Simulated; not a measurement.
# Settings and their price: I-4 (COD entry) Al2CdS4, size series (56 atoms)

The cell holds 56 atoms: 16 Al, 8 Cd and 32 S. Its edges and angles: a = 11.128 Å, b = 11.128 Å, c = 10.320 Å, α = 90.0°, β = 90.0°, γ = 90.0°. It derives from Al2CdS4 (I-4, COD entry), repeated 2×2×1. I-4 (COD entry) Al2CdS4 (cell 5.564, 5.564, 10.32, 90, 90, 90), 2 x 2 x 1 conventional cells; every coordinate displaced by a Gaussian of 0.08 Å.

Geometry: as built.

Reference run: Kohn-Sham DFT, RPBE, PAW (set soft_2), plane waves, cutoff 420 eV, k-mesh 3×3×3, gaussian smearing of 0.025 eV.

- r.m.s. force component: 1.189 eV/Å
- pressure: 2.595 GPa
- gap (highest filled to lowest empty level): 2.286 eV
- SCF cycles: 8
- time: 5.3 min on 4 threads of Arm Neoverse V1, shared host

**Question.** The cell is repeated and solved at Γ. How do error, time and memory go?
- plane waves, 56 atoms (1×1×1)
- support functions, 56 atoms (1×1×1)
- plane waves, 112 atoms (1×1×2)
- support functions, 112 atoms (1×1×2)

Differences are against the typed cell on a 3×3×3 mesh, which samples like Γ on 1512 atoms (r.m.s. force component 1.19 eV/Å, gap 2.29 eV). Every repeated cell is solved at Γ, and forces are averaged over the copies of each atom. Hardware: 4 threads of Arm Neoverse V1, shared host.

```csv
atoms,repeats,basis,"Δ force, r.m.s. (meV/Å)",Δ energy (meV/atom),less plane waves of the same size (meV/atom),gap (eV),spread among copies (meV/Å),SCF cycles,time,host memory (GiB)
56,1×1×1,plane waves,24.3,18.1,-,-,-,8,7.1 s,1.2
56,1×1×1,support functions,24.3,17.2,-0.85,2.27,-,11,63 s,2.5
112,1×1×2,plane waves,7.30,5.16,-,-,0,7,27 s,3.4
112,1×1×2,support functions,7.41,4.31,-0.84,2.28,0,11,1.9 min,4.7
```

Repeating the cell at Γ samples more k-points: in plane waves the energy difference from the dense mesh goes from 18.1 meV/atom at 56 atoms to 5.16 at 112, and the force difference from 24 to 7.3 meV/Å. At equal size the support functions lie 0.84 to 0.85 meV/atom below plane waves, likely because their grid holds more waves than 420 eV; no run tests this. At the largest size the support functions' forces differ from the reference by 0.62 % of the r.m.s. force, which holds the difference of sampling between the two as well as that of the basis. In some support-function runs the search for missed states was left out or partial.

[Logs are printed without paths, hosts, clocks, repeated set-up lines and the standing remarks that a program may print on its own settings, such as how far it seeks lower states.]

[Hosts, paths, dates, database ids (printed as entryN), source tags and the programs' standing remarks are cut or masked in the printed files.]
